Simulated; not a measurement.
# Na_i (8-fold void) (−1) in a 54-atom cell of NaCl (Fm-3m)

Aim: the structure, spin and electronic states of Na_i (8-fold void) in NaCl (Fm-3m) with charge −1. The model is a cell of 54 host atoms with 1 Na put in.

Calculated with an electronic-structure code; plane-wave PAW DFT, PBEsol and r2SCAN; relaxation and single points of a defect supercell at fixed charge in a uniform background.

## 1. The structure

The cell holds 55 atoms: 28 Na and 27 Cl. Its edges and angles: a = 11.883 Å, b = 11.883 Å, c = 11.883 Å, α = 60.0°, β = 60.0°, γ = 60.0°. It derives from NaCl (space group Fm-3m). Nearest the centre at fractional (0.250, 0.250, 0.917): Na55 at 0.00 Å, Na25 at 2.43 Å, Cl2 at 2.43 Å, Na19 at 2.43 Å, Na7 at 2.43 Å, Cl12 at 2.43 Å, Cl24 at 2.43 Å, Na29 at 2.43 Å. The cell carries charge −1.

Screening for the image-charge correction: ε∞ = 2.56, ε0 = 6.02, from a response run on this crystal (DFPT, PBEsol) at that run's own cell.

The cell's shortest repeat is 11.9 Å.

## 2. Relaxing the atoms, PBEsol

Random displacements of about 0.05 Å break the site symmetry at the start, so that the relaxation can reach a distorted minimum if there is one. Forces are taken at one point at (¼, ¼, ¼). The cell holds 1 electron more than the neutral one, with a uniform background that keeps it neutral on the whole.

qm1.relax/input.yaml reads:

```yaml
crystal:
  lattice:
    - [0.0, 8.4028819, 8.4028819]
    - [8.4028819, 0.0, 8.4028819]
    - [8.4028819, 8.4028819, 0.0]
  atoms:
    - { symbol: Na, position: [0.0, 0.0, 0.0] }
    - { symbol: Cl, position: [0.16666667, 0.16666667, 0.16666667] }
    - { symbol: Na, position: [0.0, 0.0, 0.33333333] }
    - { symbol: Cl, position: [0.16666667, 0.16666667, 0.5] }
    - { symbol: Na, position: [0.0, 0.0, 0.66666667] }
    - { symbol: Cl, position: [0.16666667, 0.16666667, 0.83333333] }
    - { symbol: Na, position: [0.0, 0.33333333, 0.0] }
    - { symbol: Cl, position: [0.16666667, 0.5, 0.16666667] }
    - { symbol: Na, position: [0.0, 0.33333333, 0.33333333] }
    - { symbol: Cl, position: [0.16666667, 0.5, 0.5] }
    - { symbol: Na, position: [0.0, 0.33333333, 0.66666667] }
    - { symbol: Cl, position: [0.16666667, 0.5, 0.83333333] }
    - { symbol: Na, position: [0.0, 0.66666667, 0.0] }
    - { symbol: Cl, position: [0.16666667, 0.83333333, 0.16666667] }
    - { symbol: Na, position: [0.0, 0.66666667, 0.33333333] }
    - { symbol: Cl, position: [0.16666667, 0.83333333, 0.5] }
    - { symbol: Na, position: [0.0, 0.66666667, 0.66666667] }
    - { symbol: Cl, position: [0.16666667, 0.83333333, 0.83333333] }
    - { symbol: Na, position: [0.33333333, 0.0, 0.0] }
    - { symbol: Cl, position: [0.5, 0.16666667, 0.16666667] }
    - { symbol: Na, position: [0.33333333, 0.0, 0.33333333] }
    - { symbol: Cl, position: [0.5, 0.16666667, 0.5] }
    - { symbol: Na, position: [0.33333333, 0.0, 0.66666667] }
    - { symbol: Cl, position: [0.5, 0.16666667, 0.83333333] }
    - { symbol: Na, position: [0.33333333, 0.33333333, 0.0] }
    - { symbol: Cl, position: [0.5, 0.5, 0.16666667] }
    - { symbol: Na, position: [0.33333333, 0.33333333, 0.33333333] }
    - { symbol: Cl, position: [0.5, 0.5, 0.5] }
    - { symbol: Na, position: [0.33333333, 0.33333333, 0.66666667] }
    - { symbol: Cl, position: [0.5, 0.5, 0.83333333] }
    - { symbol: Na, position: [0.33333333, 0.66666667, 0.0] }
    - { symbol: Cl, position: [0.5, 0.83333333, 0.16666667] }
    - { symbol: Na, position: [0.33333333, 0.66666667, 0.33333333] }
    - { symbol: Cl, position: [0.5, 0.83333333, 0.5] }
    - { symbol: Na, position: [0.33333333, 0.66666667, 0.66666667] }
    - { symbol: Cl, position: [0.5, 0.83333333, 0.83333333] }
    - { symbol: Na, position: [0.66666667, 0.0, 0.0] }
    - { symbol: Cl, position: [0.83333333, 0.16666667, 0.16666667] }
    - { symbol: Na, position: [0.66666667, 0.0, 0.33333333] }
    - { symbol: Cl, position: [0.83333333, 0.16666667, 0.5] }
    - { symbol: Na, position: [0.66666667, 0.0, 0.66666667] }
    - { symbol: Cl, position: [0.83333333, 0.16666667, 0.83333333] }
    - { symbol: Na, position: [0.66666667, 0.33333333, 0.0] }
    - { symbol: Cl, position: [0.83333333, 0.5, 0.16666667] }
    - { symbol: Na, position: [0.66666667, 0.33333333, 0.33333333] }
    - { symbol: Cl, position: [0.83333333, 0.5, 0.5] }
    - { symbol: Na, position: [0.66666667, 0.33333333, 0.66666667] }
    - { symbol: Cl, position: [0.83333333, 0.5, 0.83333333] }
    - { symbol: Na, position: [0.66666667, 0.66666667, 0.0] }
    - { symbol: Cl, position: [0.83333333, 0.83333333, 0.16666667] }
    - { symbol: Na, position: [0.66666667, 0.66666667, 0.33333333] }
    - { symbol: Cl, position: [0.83333333, 0.83333333, 0.5] }
    - { symbol: Na, position: [0.66666667, 0.66666667, 0.66666667] }
    - { symbol: Cl, position: [0.83333333, 0.83333333, 0.83333333] }
    - { symbol: Na, position: [0.25, 0.25, 0.916667] }
  host:
    repeats: [3, 3, 3]
    atoms:
      - { symbol: Na, position: [0.0, 0.0, 0.0] }
      - { symbol: Cl, position: [0.5, 0.5, 0.5] }
total_charge: -1
basis:
  ecutwfc: 420
  xc_grid: 2
hamiltonian:
  xc: pbesol
  pseudopotentials: { kind: paw, paw: { folder: soft_1 }, xc_functional: pbe }
kpoints:
  mp_grid: { grid: [1, 1, 1], shift: [0.25, 0.25, 0.25] }
scf:
  occupations: { method: fixed }
  max_iter: 80
output:
  forces: true
  charged_corrections:
    epsilon: 2.56
    static_epsilon: 6.02
    defect_position: [0.25, 0.25, 0.916667]
relax:
  f_tol: 0.02
  max_steps: 80
  random_displacement: { amplitude: 0.05, seed: 8462 }
checkpoint:
  write: "../qm1.relax.run"
  compress: false
  write_wavefunctions: true
  write_every: 100000
```

Launch:

```console
$ dft run input.yaml --threads 4 --pin off --max-ram 7536MiB --backend cpu --events-out ev --progress --plain --runs-dir out
```

Numbers of over 12 decimals in the logs are rounded to 6 here.

What it wrote:

```text
[... repeated set-up lines and file paths are left out, and long positions are rounded to six places ...]
Engine: dft, aarch64-unknown-linux-gnu
Pseudopotentials: kind: paw
Pseudopotential: Na, paw, valence charge 9, recommended cutoff 420 eV (normal), soft_1/Na.paw
Pseudopotential: Cl, paw, valence charge 7, recommended cutoff 420 eV (normal), soft_1/Cl.paw
Functional definition: PBEsol
  exchange = pbesol_x
  correlation = pbesol_c
Crystal: 55 atoms, lattice volume = 1186.628 Å³
Basis set: ecut = 420 eV, 23289 PW (Γ), exchange–correlation on 160×160×160 points (8 copies of the dense FFT grid, shifted against one another)
Bands: 276, of which v1, the nominal top of the filled ones, is band 221 counted from 1 (220 counted from 0)
Symmetry: 1 space group operations
k-points: 1
Non-local potential: Na, projectors of the file, l = 0: 3, l = 1: 2, l = 2: 1
Non-local potential: Cl, projectors of the file, l = 0: 2, l = 1: 2, l = 2: 1
PAW form: soft (Blöchl's): semilocal exchange-correlation on the pseudo side does not see the compensation charge
PAW frozen core: Na, regenerated for the run's functional, and the local potential with it (the file was generated under x = pbe(κ = 0.804, μ = 0.219515), c = pbe(β = 0.066725))
PAW frozen core: Cl, regenerated for the run's functional, and the local potential with it (the file was generated under x = pbe(κ = 0.804, μ = 0.219515), c = pbe(β = 0.066725))
PAW one-centre angular grid: Na, 110 points (default); XC on 64 Gauss nodes
PAW one-centre angular grid: Cl, 110 points (default); XC on 64 Gauss nodes
Initial density: superposition of atomic densities (chi_scale 0.1, normalization cell, long waves kept (reshape's long-wave potential 0.25 eV rms))
Initial wavefunctions: pseudopotential atomic-orbital guess
Functional: x = pbesol(κ = 0.804, μ = 0.123457), c = pbesol(β = 0.046)
SCF iter   1: F=—  HF=-70080.295384 eV  |F-HF|=—  |Δ(HF+E_count)|=         —  Δρ=7.17e-2  dr2=5.86e1  ethr=3.10e-3  ⟨swp⟩=6.0  Hψ=802  notcnv=0  defer=51
preconditioner: auto → Resta (q_TF=auto, 2.314 Å⁻¹)  ε∞=3.6  [insulator: Δε(μ)=1.234 eV  Ē_g=8.571 eV  n_scr=258 (ndim 8)  ℏωp=13.8 eV  f_vac=0.000  ε∞_Penn≈3.6]
SCF iter   2: F=—  HF=-70057.104697 eV  |F-HF|=—  |Δ(HF+E_count)|=    2.32e1  Δρ=2.35e-2  dr2=8.78e0  ethr=3.10e-3  ⟨swp⟩=4.0  Hψ=528  notcnv=0  defer=51
SCF iter   3: F=—  HF=-70053.570807 eV  |F-HF|=—  |Δ(HF+E_count)|=    3.53e0  Δρ=7.49e-3  dr2=9.00e-1  ethr=1.99e-3  ⟨swp⟩=3.0  Hψ=491  notcnv=0  defer=51
SCF iter   4: F=—  HF=-70053.236180 eV  |F-HF|=—  |Δ(HF+E_count)|=   3.35e-1  Δρ=1.42e-3  dr2=2.42e-2  ethr=2.04e-4  ⟨swp⟩=4.0  Hψ=341  notcnv=0  defer=53
SCF iter   5: F=—  HF=-70053.243515 eV  |F-HF|=—  |Δ(HF+E_count)|=   7.33e-3  Δρ=4.38e-4  dr2=2.64e-3  ethr=5.48e-6  ⟨swp⟩=3.0  Hψ=420  notcnv=0  defer=53
SCF iter   6: F=—  HF=-70053.246676 eV  |F-HF|=—  |Δ(HF+E_count)|=   3.16e-3  Δρ=9.22e-5  dr2=1.29e-4  ethr=5.98e-7  ⟨swp⟩=2.0  Hψ=387  notcnv=0  defer=53
SCF iter   7: F=-70053.246749 eV  HF=-70053.246749 eV  |F-HF|=3.45e-7  |Δ(HF+E_count)|=   7.35e-5  Δρ=2.72e-5  dr2=9.83e-6  ethr=2.26e-9  ⟨swp⟩=4.0  Hψ=1109  notcnv=0
SCF 1 converged in 7 iterations: F = -70053.246749 eV  dr2 = 9.83e-6
  greatest PAW one-centre occupation: 0.999 electrons in one spin orbital (limit 2), on the Na atom at site 54 (counted from 0), in its partial waves of l = 0
relax step   1: F+E_penalty+E_count = -70053.24674896 eV  Δ(F+E_penalty+E_count) = +0.000e0 eV  max|allowed force component| = 9.131e-1 eV/Å  Δτ_max = 0.0000 Å  (7 SCF iters, dr2 threshold 1.00e-5 eV, accepted)
[... the SCF cycles and remarks between the steps are left out from here to the last step ...]
relax step   2: F+E_penalty+E_count = -70054.05492935 eV  Δ(F+E_penalty+E_count) = -8.082e-1 eV  max|allowed force component| = 5.483e-1 eV/Å  Δτ_max = 0.1318 Å  (5 SCF iters, dr2 threshold 5.21e-5 eV, accepted)
relax step   3: F+E_penalty+E_count = -70054.50988975 eV  Δ(F+E_penalty+E_count) = -4.550e-1 eV  max|allowed force component| = 1.708e-1 eV/Å  Δτ_max = 0.2000 Å  (6 SCF iters, dr2 threshold 1.88e-5 eV, accepted)
relax step   4: F+E_penalty+E_count = -70054.57291142 eV  Δ(F+E_penalty+E_count) = -6.302e-2 eV  max|allowed force component| = 4.196e-2 eV/Å  Δτ_max = 0.0881 Å  (6 SCF iters, dr2 threshold 2.83e-6 eV, accepted)
SCF iter   1: F=—  HF=-70054.583717 eV  |F-HF|=—  |Δ(HF+E_count)|=         —  Δρ=1.31e-3  dr2=1.67e-2  ethr=3.48e-5  ⟨swp⟩=5.0  Hψ=649  notcnv=0  defer=53
SCF iter   2: F=—  HF=-70054.578310 eV  |F-HF|=—  |Δ(HF+E_count)|=   5.41e-3  Δρ=6.69e-4  dr2=4.03e-3  ethr=3.78e-6  ⟨swp⟩=2.0  Hψ=487  notcnv=0  defer=53
SCF iter   3: F=—  HF=-70054.576518 eV  |F-HF|=—  |Δ(HF+E_count)|=   1.79e-3  Δρ=5.55e-5  dr2=4.36e-5  ethr=9.13e-7  ⟨swp⟩=2.0  Hψ=451  notcnv=0  defer=53
SCF iter   4: F=—  HF=-70054.577418 eV  |F-HF|=—  |Δ(HF+E_count)|=   9.00e-4  Δρ=1.47e-5  dr2=3.39e-6  ethr=9.86e-9  ⟨swp⟩=2.0  Hψ=449  notcnv=0  defer=50
SCF iter   5: F=—  HF=-70054.577418 eV  |F-HF|=—  |Δ(HF+E_count)|=   3.10e-7  Δρ=4.75e-6  dr2=3.10e-7  ethr=7.66e-10  ⟨swp⟩=2.0  Hψ=449  notcnv=0  defer=50
SCF iter   6: F=-70054.577418 eV  HF=-70054.577418 eV  |F-HF|=3.07e-9  |Δ(HF+E_count)|=   1.50e-7  Δρ=1.14e-6  dr2=1.67e-8  ethr=2.26e-11  ⟨swp⟩=5.0  Hψ=913  notcnv=0
SCF 5 converged in 6 iterations: F = -70054.577418 eV  dr2 = 1.67e-8
relax step   5: F+E_penalty+E_count = -70054.57741811 eV  Δ(F+E_penalty+E_count) = -4.507e-3 eV  max|allowed force component| = 2.962e-3 eV/Å  Δτ_max = 0.0324 Å  (6 SCF iters, accepted)
NSCF: frozen V_eff on 1 k-points
the band table was solved once a step of the walk had ended and its energy, with any forces and stress, was formed, with the checks that follow a solve (1293 applications of the Hamiltonian). They found nothing against the state; [...]
SCF converged after 6 iterations
Free energy (F): -70054.577418 eV
Harris-Foulkes:  -70054.577418 eV  (|F-HF|=3.07e-9)
Internal energy: -70054.577418 eV  (E = F + TS)
E sigma→0 (E₀):  -70054.577418 eV
Fermi energy:    6.356081 eV
--- Per-component energies (eV) ---
  E_band       = -6429.136969
  E_kinetic    = 7335.276832
  E_local      = -46373.712857  (includes V_loc(G=0)·N_el)
  E_nonlocal   = 8665.932235
  E_hartree    = 15628.901348
  E_xc         = -3923.239256
  E_vxc        = -4492.787829  (∫ρ·V_xc dr)
  E_paw        = -25263.652680  (= ΣΔE_a)
  E_vpaw       = -2821.657065  (= ΣTr[D̂ρ^β])
  E_aug_tail   = 0.003664  (compensation charges beyond the density's cutoff)
  E_ewald      = -26127.735799
  E_core_change = 3.649096  (= ΣΔE_core)
  E_smearing   = -0.000000  (= −TS)
  E_closure    = 0.000000  (closes the sum)
  E_deformation_potential = -10.403806  (in the stress; not in F)
  Σ components = -70054.577418   (vs F -70054.577418, Δ=0.00e0)
--- Forces (eV/Å), atoms counted from 1 ---
  atom   1  Na    -0.00017721    -0.00042954    -0.00031635
  atom   2  Cl    -0.00192021    -0.00249379     0.00186678
  [... 3 atoms left out ...]
  atom   6  Cl     0.00266198     0.00294515     0.00273040
  atom   7  Na     0.00269142    -0.00269710    -0.00277863
  [... 4 atoms left out ...]
  atom  12  Cl    -0.00211188     0.00296194    -0.00222523
  [... 6 atoms left out ...]
  atom  19  Na    -0.00295474     0.00265172    -0.00287602
  atom  20  Cl    -0.00006039    -0.00054812     0.00010517
  [... 3 atoms left out ...]
  atom  24  Cl     0.00232462    -0.00280639    -0.00184347
  atom  25  Na     0.00239583     0.00251952     0.00254698
  [... 3 atoms left out ...]
  atom  29  Na    -0.00289805    -0.00287448     0.00269675
  [... 25 atoms left out ...]
  atom  55  Na     0.00017411     0.00044480    -0.00019601
  max |Σ_I F_I| component: 8.91e-6 eV/Å
--- Charged-cell corrections in eV (Makov–Payne, q = -1.000 e, ε = 6.020) ---
  F (periodic)     = -70054.577418  (uncorrected; the corrections below are reported, never added to it)
  E_corr1          = +0.326282  (monopole, q²α_M/2εL)
  F Makov-Payne    = -70054.251136  (F + E_corr1; no measured alignment; for a localised charge, not one spread in a band: unchecked)
  no potential alignment in this run, which stands beside a crystal: run the host's input off dft write-host-input, and read the two finished runs by dft place-levels (neither reads a slab, a wire or a sheet, whose cell leaves a vacuum)
--- Band table (eV) ---
  k-point 0: bands = ["-47.8502", "-47.6069", "-47.6034", "-47.6030", [... 268 left out ...] "11.0125", "11.0466", "11.1594", "11.1746"]
--- Relaxed structure (5 steps of the walk, 5 accepted, 0 SCFs on fresh bases) ---
  F+E_penalty+E_count = -70054.57741811 eV   max|allowed force component| = 2.962e-3 eV/Å
  atoms:
    - { symbol: Na, position: [-0.002222, -0.002352, 0.000632] }
    - { symbol: Cl, position: [0.163351, 0.163125, 0.176637] }
    [... 3 atoms left out ...]
    - { symbol: Cl, position: [0.162913, 0.162886, 0.828753] }
    - { symbol: Na, position: [-0.044373, 0.348302, 0.014176] }
    [... 4 atoms left out ...]
    - { symbol: Cl, position: [0.163155, 0.510884, 0.828958] }
    [... 6 atoms left out ...]
    - { symbol: Na, position: [0.348423, -0.044404, 0.014236] }
    - { symbol: Cl, position: [0.504446, 0.162369, 0.170282] }
    [... 3 atoms left out ...]
    - { symbol: Cl, position: [0.510908, 0.163024, 0.829173] }
    - { symbol: Na, position: [0.348024, 0.347852, 0.013936] }
    [... 3 atoms left out ...]
    - { symbol: Na, position: [0.348370, 0.348356, 0.621388] }
    [... 25 atoms left out ...]
    - { symbol: Na, position: [0.249867, 0.249864, 0.915576] }
```

Run time: 51 s. Hardware: 4 threads of Arm Neoverse V2, shared host; peak memory 2 GiB.

The steps of the relaxation:

| step | energy less that of the first step (eV) | largest force component (eV/Å) |
| --- | --- | --- |
| 1 | 0.0000 | 0.9131 |
| 2 | -0.8082 | 0.5483 |
| 3 | -1.2631 | 0.1708 |
| 4 | -1.3262 | 0.0420 |
| 5 | -1.3307 | 0.0030 |

The atoms that moved most (Å, from the sites as typed, ahead of the random displacement, the mean shift of all atoms taken out):

| atom | dx | dy | dz | length |
| --- | --- | --- | --- | --- |
| Na29 | -0.248 | -0.249 | 0.251 | 0.432 |
| Na7 | 0.251 | -0.249 | -0.248 | 0.432 |
| Na19 | -0.248 | 0.252 | -0.247 | 0.431 |
| Na25 | 0.245 | 0.246 | 0.244 | 0.424 |
| Cl6 | -0.064 | -0.065 | -0.064 | 0.112 |
| Cl12 | 0.061 | -0.061 | 0.061 | 0.105 |
| Cl24 | -0.060 | 0.062 | 0.060 | 0.105 |
| Cl2 | 0.060 | 0.061 | -0.059 | 0.104 |

The largest force component ends at 0.0030 eV/Å, within the tolerance of 0.02 eV/Å. The energy fell by 1.33 eV, counted from the randomly displaced start.

Neighbours of Na55 at the end:

| atom | distance (Å) |
| --- | --- |
| Cl6 | 2.530 |
| Cl12 | 2.533 |
| Cl24 | 2.533 |
| Cl2 | 2.533 |
| Na29 | 2.854 |
| Na7 | 2.855 |
| Na19 | 2.855 |
| Na25 | 2.858 |

[end of part 1 of 2]

[Logs are printed without paths, hosts, clocks, repeated set-up lines and the standing remarks that a program may print on its own settings, such as how far it seeks lower states.]

[Hosts, paths, dates, database ids (printed as entryN), source tags and the programs' standing remarks are cut or masked in the printed files.]

[A defect's name tells the site on which it was built; relaxed atoms can leave that site.]

[For some hosts the program warned that the k-mesh of the response run may be too coarse for force constants and the static dielectric constant; such warnings are not shown here.]
